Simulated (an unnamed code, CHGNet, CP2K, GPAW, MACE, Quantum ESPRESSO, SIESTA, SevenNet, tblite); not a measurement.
## Running H15W3C3S4N3 (P-1) (56 atoms) with Quantum ESPRESSO

How do the settings of Quantum ESPRESSO change the result for H15W3C3S4N3 (P-1) (56 atoms)? A plane-wave run serves as the yardstick.

Calculated with Quantum ESPRESSO 7.5; the method is named at each step.

**1. The structure**

The cell holds 56 atoms: 30 H, 6 W, 6 C, 8 S and 6 N. Cell: a = 9.085 Å, b = 9.160 Å, c = 9.566 Å, α = 103.7°, β = 116.6°, γ = 106.3°. It derives from H15W3C3S4N3 (P-1), repeated 1×1×1. H15W3C3S4N3, space group P-1, structure from the Crystallography Open Database, 1 x 1 x 1 conventional cells; positions as listed; bonds to H set to neutron lengths (C-H 1.089, N-H 1.015, O-H 0.983, B-H 1.19 Å) where the listed ones are shorter. Then every atom was moved at random, 0.03 Å r.m.s. a Cartesian component (hydrogen 0.6 of that).

The yardstick, on the same geometry:

| Quantity | Value |
| --- | --- |
| method | Kohn-Sham DFT, PBE, PAW, plane waves (unnamed code); cutoff 420 eV, Γ point, fermi-dirac smearing of 0.05 eV; PAW set soft_2 |
| r.m.s. force component | 0.8714 eV/Å |
| longest force | 4.572 eV/Å |
| pressure | 3.508 GPa |
| gap (highest filled to lowest empty level) | 0.5431 eV |
| SCF cycles | 14 |
| time | 5.1 s on 4 threads of Arm Neoverse V1, shared host |
| CPU time | 18 s |

**2. PBE, sssp-1.3.0-efficiency, 60/480 Ry**

Method: Kohn-Sham DFT, PBE, SSSP efficiency 1.3.0 pseudopotentials, plane waves.

Input file pw.in:

```
&control
  calculation = 'scf'
  pseudo_dir = './pseudo'
  outdir = './tmp'
  disk_io = 'none'
  tprnfor = .true.
  tstress = .true.
/
&system
  ibrav = 0
  nat = 56
  ntyp = 5
  ecutwfc = 60
  ecutrho = 480
  nosym = .true.
  occupations = 'smearing'
  smearing = 'fd'
  degauss = 0.003675
/
&electrons
  conv_thr = 2.8e-07
  electron_maxstep = 100
  mixing_beta = 0.2
  mixing_mode = 'local-TF'
  diagonalization = 'david'
/
ATOMIC_SPECIES
H 1.008 H.upf
W 183.840 W.upf
C 12.011 C.upf
S 32.060 S.upf
N 14.007 N.upf
CELL_PARAMETERS angstrom
9.08470 0.00000 0.00000
-2.56559 8.79358 0.00000
-4.28655 -3.61609 7.74969
ATOMIC_POSITIONS crystal
H 0.03860 0.50502 0.36763
H 0.96740 0.50470 0.63846
H 0.82023 0.43515 0.31720
H 0.17254 0.56601 0.68133
H 0.64486 0.99033 0.97029
H 0.35290 0.01008 0.03282
H 0.84148 0.04462 0.98809
H 0.15735 0.95624 0.01014
H 0.49218 0.86079 0.52284
H 0.51138 0.13901 0.47762
H 0.39821 0.83833 0.32003
H 0.59712 0.15946 0.67404
H 0.82269 0.29114 0.07650
H 0.17798 0.70549 0.92046
H 0.93786 0.49101 0.08757
H 0.05836 0.50756 0.91410
H 0.71387 0.42608 0.03440
H 0.28319 0.56967 0.95830
H 0.61834 0.78930 0.73106
H 0.38071 0.20554 0.26619
H 0.57723 0.69844 0.86445
H 0.42658 0.30634 0.13775
H 0.78898 0.75792 0.88726
H 0.20205 0.23947 0.10757
H 0.24246 0.59113 0.33047
H 0.75272 0.40733 0.66944
H 0.45610 0.57725 0.43952
H 0.54275 0.41586 0.55676
H 0.36443 0.56263 0.22799
H 0.64078 0.44524 0.77622
W 0.98036 0.78602 0.41932
W 0.03605 0.22568 0.59756
W 0.89691 0.99992 0.28405
W 0.11372 0.01628 0.72602
W 0.76707 0.91618 0.46543
W 0.22786 0.08273 0.52852
C 0.84273 0.41992 0.11009
C 0.15914 0.57365 0.89179
C 0.67978 0.78793 0.86146
C 0.31384 0.20568 0.13515
C 0.37485 0.62179 0.34671
C 0.62136 0.38060 0.65141
S 0.71322 0.12571 0.34087
S 0.29207 0.87401 0.66200
S 0.66304 0.71092 0.17853
S 0.33694 0.28460 0.80846
S 0.08351 0.86220 0.24138
S 0.90905 0.12663 0.74836
S 0.86307 0.72749 0.59691
S 0.14069 0.27323 0.40079
N 0.91711 0.50673 0.29421
N 0.09029 0.49309 0.70711
N 0.75094 0.96071 0.99690
N 0.24625 0.04132 0.99887
N 0.47433 0.80808 0.41389
N 0.51950 0.19532 0.59196
K_POINTS gamma
```

Run with:

```console
$ OMP_NUM_THREADS=1 mpirun -np 2 pw.x -in pw.in > output.txt
```

Output:

```text
Program PWSCF
     gamma-point specific algorithms are used
     Parallelization info
     sticks:   dense  smooth     PW     G-vecs:    dense   smooth      PW
     Min        5446    2719    681               370980   131156   16392
     Max        5447    2720    682               370981   131157   16393
     Sum       10893    5439   1363               741961   262313   32785
     bravais-lattice index     =            0
     lattice parameter (alat)  =      17.1676  a.u.
     unit-cell volume          =    4177.8923 (a.u.)^3
     number of atoms/cell      =           56
     number of atomic types    =            5
     number of electrons       =       216.00
     number of Kohn-Sham states=          130
     kinetic-energy cutoff     =      60.0000  Ry
     charge density cutoff     =     480.0000  Ry
     scf convergence threshold =      2.8E-07
     mixing beta               =       0.2000
     number of iterations used =            8  local-TF  mixing
     Exchange-correlation= PBE
                           (   1   4   3   4   0   0   0)
     crystal axes: (cart. coord. in units of alat)
               a(1) = (   1.000000   0.000000   0.000000 )
               a(2) = (  -0.282408   0.967955   0.000000 )
               a(3) = (  -0.471843  -0.398042   0.853049 )
     reciprocal axes: (cart. coord. in units 2 pi/alat)
               b(1) = (  1.000000  0.291757  0.689262 )
               b(2) = ( -0.000000  1.033106  0.482059 )
               b(3) = (  0.000000 -0.000000  1.172266 )
     PseudoPot. # 1 for H :
     Pseudo is Ultrasoft, Zval =  1.0
     PseudoPot. # 2 for W :
     Pseudo is Ultrasoft + core correction, Zval = 14.0
     PseudoPot. # 3 for C :
     Pseudo is Projector augmented-wave + core cor, Zval =  4.0
     PseudoPot. # 4 for S :
     Pseudo is Ultrasoft + core correction, Zval =  6.0
     PseudoPot. # 5 for N :
     Pseudo is Ultrasoft + core correction, Zval =  5.0
     atomic species   valence    mass     pseudopotential
     H                 1.00     1.00800     H ( 1.00)
     W                14.00   183.84000     W ( 1.00)
     C                 4.00    12.01100     C ( 1.00)
     S                 6.00    32.06000     S ( 1.00)
     N                 5.00    14.00700     N ( 1.00)
     No symmetry found
   Cartesian axes
     number of k points=     1  Fermi-Dirac smearing, width (Ry)=  0.0037
                       cart. coord. in units 2pi/alat
        k(    1) = (   0.0000000   0.0000000   0.0000000), wk =   2.0000000
     Dense  grid:   370981 G-vectors     FFT dimensions: ( 120, 125, 128)
     Smooth grid:   131157 G-vectors     FFT dimensions: (  90,  90,  90)
     Initial potential from superposition of free atoms
     starting charge     215.3971, renormalised to     216.0000
     negative rho (up, down):  3.787E-01 0.000E+00
     Starting wfcs are  188 randomized atomic wfcs
     Self-consistent Calculation
     iteration #  1     ecut=    60.00 Ry     beta= 0.20
     negative rho (up, down):  3.836E-01 0.000E+00
     total energy              =   -1416.78932387 Ry
     estimated scf accuracy    <       5.80010564 Ry
     iteration #  2     ecut=    60.00 Ry     beta= 0.20
     negative rho (up, down):  4.117E-01 0.000E+00
     total energy              =   -1414.64358687 Ry
     estimated scf accuracy    <       4.47725675 Ry
     iteration #  3     ecut=    60.00 Ry     beta= 0.20
     negative rho (up, down):  4.071E-01 0.000E+00
     total energy              =   -1415.58040619 Ry
     estimated scf accuracy    <       0.39427839 Ry
     iteration #  4     ecut=    60.00 Ry     beta= 0.20
     negative rho (up, down):  4.075E-01 0.000E+00
     total energy              =   -1415.60341289 Ry
     estimated scf accuracy    <       0.26180927 Ry
     iteration #  5     ecut=    60.00 Ry     beta= 0.20
     negative rho (up, down):  4.147E-01 0.000E+00
     total energy              =   -1415.55184166 Ry
     estimated scf accuracy    <       0.21133846 Ry
     iteration #  6     ecut=    60.00 Ry     beta= 0.20
[...]
total energy              =   -1415.57854006 Ry
     estimated scf accuracy    <       0.01571062 Ry
[...]
total energy              =   -1415.57838425 Ry
[...]
iteration # 17     ecut=    60.00 Ry     beta= 0.20
[...]
total energy              =   -1415.57838441 Ry
     estimated scf accuracy    <       0.00000086 Ry
     iteration # 18     ecut=    60.00 Ry     beta= 0.20
[...]
total energy              =   -1415.57838445 Ry
     estimated scf accuracy    <       0.00000036 Ry
     iteration # 19     ecut=    60.00 Ry     beta= 0.20
     negative rho (up, down):  4.081E-01 0.000E+00
     End of self-consistent calculation
          k = 0.0000 0.0000 0.0000 ( 16393 PWs)   bands (ev):
   -68.0272 -67.9460 -67.9122 -67.8953 -67.8404 -67.7850 -32.7284 -32.6735
   -32.6637 -32.6447 -32.6365 -32.6125 -32.6047 -32.2474 -32.2312 -32.1935
   -31.9694 -31.9375 -31.9351 -31.8114 -31.7714 -31.7607 -31.6927 -31.6192
   -13.6664 -13.6067 -13.5283 -13.4398 -13.2817 -13.2366  -8.1034  -7.7137
    -7.6134  -7.5316  -7.4631  -7.4333  -7.3330  -7.2862  -7.2219  -7.1038
    -7.0739  -6.9013  -6.7706  -6.7431  -4.1783  -3.6936  -3.6504  -3.5727
[...]
4.8830   5.0173   5.0949   5.1747   5.7177   5.8079   8.3888   8.4678
     8.6176   8.6702   8.6821   8.7963   8.8853   8.9188   9.0460   9.0891
     9.1228   9.1900   9.2341   9.2502   9.3140   9.4019   9.5486   9.6571
     9.9455  10.0760
     the Fermi energy is     5.4480 ev
!    total energy              =   -1415.57838440 Ry
     estimated scf accuracy    <       0.00000012 Ry
     smearing contrib. (-TS)   =      -0.00052431 Ry
     internal energy E=F+TS    =   -1415.57786010 Ry
     The total energy is F=E-TS. E is the sum of the following terms:
     one-electron contribution =   -1141.41041261 Ry
     hartree contribution      =     631.53246161 Ry
     xc contribution           =    -397.93976754 Ry
     ewald contribution        =    -470.77453532 Ry
     one-center paw contrib.   =     -36.98560624 Ry
     convergence has been achieved in  19 iterations
     negative rho (up, down):  4.081E-01 0.000E+00
     Forces acting on atoms (cartesian axes, Ry/au):
     atom    1 type  1   force =     0.00900645   -0.02211053    0.00231255
     atom    2 type  1   force =     0.03570735   -0.01346394    0.01978764
     atom    3 type  1   force =     0.05960783    0.04394170   -0.00119561
     atom    4 type  1   force =     0.01924146    0.01289064    0.00527316
     atom    5 type  1   force =    -0.01287534    0.00698656   -0.01028018
     atom    6 type  1   force =     0.01015975    0.00201407    0.00032500
[...]
atom   54 type  5   force =    -0.00042151    0.00032004    0.01726973
     atom   55 type  5   force =     0.11614490   -0.04782835   -0.12409691
     atom   56 type  5   force =    -0.00497815    0.05376241   -0.08418039
     Total force =     0.440307     Total SCF correction =     0.001018
     Computing stress (Cartesian axis) and pressure
     negative rho (up, down):  4.081E-01 0.000E+00
          total   stress  (Ry/bohr**3)                   (kbar)     P=       35.67
   0.00030613   0.00001445   0.00001559           45.03        2.13        2.29
   0.00001445   0.00015981  -0.00000884            2.13       23.51       -1.30
   0.00001559  -0.00000884   0.00026158            2.29       -1.30       38.48
     Message from routine punch:
     Nothing written, as per user request (disk_io='none')
```

Banners, paths, timers and routine set-up lines are dropped from the logs unmarked, and long logs keep their key lines alone; longer cuts are marked.

Compared with the plane-wave run:

| Item | Value |
| --- | --- |
| r.m.s. force component | 0.8734 eV/Å |
| r.m.s. difference of force components | 20.45 meV/Å |
| longest difference of force vectors | 85.31 meV/Å |
| force difference over r.m.s. force | 2.347 % |
| slope of forces against the reference's | 1.002 |
| correlation of force components | 0.9997 |
| gap (highest filled to lowest empty level) | 0.543 eV |
| gap difference | -0.0001 eV |
| pressure | 3.567 GPa |
| pressure difference | 0.0596 GPa |

Length of the force difference by element (eV/Å):

| element | atoms | mean | most |
| --- | --- | --- | --- |
| C | 6 | 0.015 | 0.015 |
| H | 30 | 0.014 | 0.024 |
| N | 6 | 0.048 | 0.050 |
| S | 8 | 0.038 | 0.054 |
| W | 6 | 0.077 | 0.085 |

Levels nearest the highest filled one (eV from it): -1.51, -1.42, -1.36, -0.58, -0.47, -0.40, -0.33, -0.30, -0.29, -0.16, -0.08, 0.00, 0.54, 0.63, 3.21, 3.29, 3.44, 3.50, 3.51, 3.62, 3.71, 3.74, 3.87, 3.91.

A closer look about N55, which bears the longest force: 10 atoms, nearest first, numbered in the order of the input, with positions taken from that point.

| atom | x | y | z | distance (Å) | bonds | Fx | Fy | Fz (eV/Å) |
| --- | --- | --- | --- | --- | --- | --- | --- | --- |
| N55 | 0.00 | 0.00 | 0.00 | 0.00 | 4 | 2.99 | -1.23 | -3.19 |
| H9 | -0.44 | 0.07 | 0.84 | 0.95 | 1 | -2.11 | 0.51 | 2.65 |
| H11 | -0.37 | 0.61 | -0.73 | 1.01 | 1 | -0.56 | 0.39 | 0.29 |
| C41 | -0.14 | -1.40 | -0.52 | 1.50 | 4 | 0.62 | 0.13 | 1.17 |
| H25 | -1.19 | -1.61 | -0.65 | 2.10 | 1 | -0.29 | -0.31 | -0.22 |
| H29 | 0.43 | -1.49 | -1.44 | 2.11 | 1 | -0.01 | 0.05 | -0.36 |
| H27 | 0.32 | -2.12 | 0.20 | 2.16 | 1 | -0.40 | 0.57 | -0.35 |
| W35 | 2.16 | 0.76 | 0.40 | 2.33 | 5 | 0.17 | -0.29 | -0.58 |
| H19 | 0.00 | -1.31 | 2.46 | 2.79 | 1 | -0.01 | -0.38 | 0.62 |
| H10 | -0.79 | 2.68 | 0.49 | 2.84 | 1 | -0.27 | -0.01 | 0.81 |

Forces lie 2.3 % from the reference's.

**3. PBE, gbrv-1.5, 40/200 Ry**

Method: Kohn-Sham DFT, PBE, GBRV 1.5 ultrasoft pseudopotentials, plane waves.

The pseudopotential files are exchanged too: ./pseudo now holds the set gbrv-pbe-1.5.

pw.in: that of step 2 with these lines changed.

```diff
@@ -12,4 +12,4 @@
   ntyp = 5
-  ecutwfc = 60
-  ecutrho = 480
+  ecutwfc = 40
+  ecutrho = 200
   nosym = .true.
```

Output:

```text
[banner, memory and clock lines left out]
Program PWSCF
     gamma-point specific algorithms are used
[... lines left out ...]
     total energy              =   -1372.73525589 Ry
[... lines left out ...]
     total energy              =   -1373.48883503 Ry
[... lines left out ...]
     total energy              =   -1373.47440832 Ry
[... lines left out ...]
     total energy              =   -1373.47440835 Ry
[... lines left out ...]
     the Fermi energy is     5.4495 ev
!    total energy              =   -1373.47440840 Ry
[... lines left out ...]
     The total energy is F=E-TS. E is the sum of the following terms:
[... lines left out ...]
     convergence has been achieved in  19 iterations
[... lines left out ...]
     atom    1 type  1   force =     0.01839210   -0.02526385    0.00902999
     atom    2 type  1   force =     0.02975016   -0.01112105    0.01608642
     atom    3 type  1   force =     0.05504879    0.03998242   -0.00019756
[...]
atom   55 type  5   force =     0.12997569   -0.05622943   -0.13479188
     atom   56 type  5   force =    -0.01603880    0.06399027   -0.08733863
     Total force =     0.474561     Total SCF correction =     0.001022
     Computing stress (Cartesian axis) and pressure
     negative rho (up, down):  3.971E-01 0.000E+00
          total   stress  (Ry/bohr**3)                   (kbar)     P=       36.20
   0.00032268   0.00001413   0.00002076           47.47        2.08        3.05
   0.00001413   0.00015675  -0.00002064            2.08       23.06       -3.04
   0.00002076  -0.00002064   0.00025885            3.05       -3.04       38.08
     Message from routine punch:
     Nothing written, as per user request (disk_io='none')
```

Compared with the plane-wave run:

| Property | Result |
| --- | --- |
| r.m.s. force component | 0.9414 eV/Å |
| r.m.s. difference of force components | 122.4 meV/Å |
| longest difference of force vectors | 548.6 meV/Å |
| force difference over r.m.s. force | 14.05 % |
| slope of forces against the reference's | 1.074 |
| correlation of force components | 0.9939 |
| gap (highest filled to lowest empty level) | 0.5438 eV |
| gap difference | 0.0007 eV |
| pressure | 3.62 GPa |
| pressure difference | 0.1126 GPa |

Against the first run (2.3 %), the force difference from the reference is 14 %.

**4. PBE, dojo-0.4.1-standard, 80/320 Ry**

Method: Kohn-Sham DFT, PBE, PseudoDojo 0.4.1 standard norm-conserving pseudopotentials, plane waves.

The pseudopotential files are exchanged too: ./pseudo now holds the set dojo-sr-pbe-0.4.1-standard.

pw.in: that of step 3 with these lines changed.

```diff
@@ -12,4 +12,4 @@
   ntyp = 5
-  ecutwfc = 40
-  ecutrho = 200
+  ecutwfc = 80
+  ecutrho = 320
   nosym = .true.
```

Output:

```text
[banner, memory and clock lines left out]
Program PWSCF
     gamma-point specific algorithms are used
[... lines left out ...]
     total energy              =   -1319.01790575 Ry
[... lines left out ...]
     total energy              =   -1319.75011415 Ry
[... lines left out ...]
     total energy              =   -1319.73140898 Ry
[... lines left out ...]
     total energy              =   -1319.73140944 Ry
[... lines left out ...]
     the Fermi energy is     5.4354 ev
!    total energy              =   -1319.73140955 Ry
[... lines left out ...]
     The total energy is F=E-TS. E is the sum of the following terms:
[... lines left out ...]
     convergence has been achieved in  19 iterations
     Forces acting on atoms (cartesian axes, Ry/au):
     atom    1 type  1   force =     0.00700531   -0.02119872    0.00084765
     atom    2 type  1   force =     0.03712501   -0.01422680    0.02065550
     atom    3 type  1   force =     0.06063401    0.04515071   -0.00144173
[...]
atom   55 type  5   force =     0.11280475   -0.04483148   -0.12190687
     atom   56 type  5   force =    -0.00202933    0.05049836   -0.08426667
     Total force =     0.431845     Total SCF correction =     0.000971
     Computing stress (Cartesian axis) and pressure
          total   stress  (Ry/bohr**3)                   (kbar)     P=       33.32
   0.00028524   0.00001409   0.00001353           41.96        2.07        1.99
   0.00001409   0.00014584  -0.00000461            2.07       21.45       -0.68
   0.00001353  -0.00000461   0.00024849            1.99       -0.68       36.55
     Message from routine punch:
     Nothing written, as per user request (disk_io='none')
```

Against the reference:

* r.m.s. force component: 0.8566 eV/Å
* r.m.s. difference of force components: 41.74 meV/Å
* longest difference of force vectors: 168.5 meV/Å
* force difference over r.m.s. force: 4.79 %
* slope of forces against the reference's: 0.982
* correlation of force components: 0.999
* gap (highest filled to lowest empty level): 0.5416 eV
* gap difference: -0.0015 eV
* pressure: 3.332 GPa
* pressure difference: -0.1757 GPa

Against the first run (2.3 %), the force difference from the reference is 4.8 %.

**5. All runs compared**

Differences are against the plane-wave reference, forces as r.m.s. over components; share is that over the reference's r.m.s. force, slope the least-squares factor from reference forces to these. Total energies of different programs have different zeros and aren't compared.

| run | Δ force, r.m.s. (meV/Å) | share (%) | slope | Δ pressure (GPa) | Δ gap (eV) | cores | CPU time | memory (GiB) |
| --- | --- | --- | --- | --- | --- | --- | --- | --- |
| reference | - | - | - | - | - | 4 | 18 s | 0.72 |
| QE PBE, sssp-1.3.0-efficiency, 60/480 Ry | 20.4 | 2.35 | 1.002 | 0.0596 | -1.0e-4 | 2 | - | - |
| QE PBE, gbrv-1.5, 40/200 Ry | 122 | 14.0 | 1.074 | 0.113 | 7.0e-4 | 2 | - | - |
| QE PBE, dojo-0.4.1-standard, 80/320 Ry | 41.7 | 4.79 | 0.982 | -0.176 | -0.0015 | 2 | - | - |

CPU time is summed over cores on a shared host, where runs went side by side, so it is rough.

**6. What came out**

```yaml
nearest_in_forces: QE PBE, sssp-1.3.0-efficiency, 60/480 Ry, 2.3 %
```

What this shows: PBE on plane waves or a grid with other potentials, cutoffs or grids differs from the reference by 2.3 % (QE PBE, sssp-1.3.0-efficiency, 60/480 Ry) to 14 % (QE PBE, gbrv-1.5, 40/200 Ry) of the r.m.s. force; this holds the reference's own error, so differences of a few per cent don't tell which side is nearer the exact PBE result (QE's 60 Ry are 816 eV, against the reference's 420 eV). QE PBE, gbrv-1.5, 40/200 Ry stands apart from the other plane-wave or grid runs, so its own grid or potentials are the likelier cause. PBE gaps agree with the reference's 0.543 eV within 0.002 eV. These are spacings on the run's k-points, which needn't hold the band edges. With short bonds to hydrogen, sets of potentials differ among themselves by several per cent in forces even at converged cutoffs, so the reference isn't exact here either. GBRV, made for solids, lies farthest in such cells, whatever the cutoff. The reference's PBE has no dispersion term, which matters for the binding between molecules or layers. The reference's pressure of 3.5 GPa belongs to a cell and atoms that aren't relaxed at this level. The runs have no spin polarisation, so moments on W can't form, and no Hubbard term. The electronic-structure runs sample only Γ, in a cell whose shortest periodic width is 7 Å. Spin–orbit coupling is left out, which matters for the levels of the heavy elements.

[Also dropped from logs without a mark: logging warnings of Python, and SIESTA's first energy breakdown and zero terms.]

[Logs are printed without paths, hosts, clocks, repeated set-up lines and the standing remarks that a program may print on its own settings, such as how far it seeks lower states.]

[Hosts, paths, dates, database ids (printed as entryN), source tags and the programs' standing remarks are cut or masked in the printed files.]
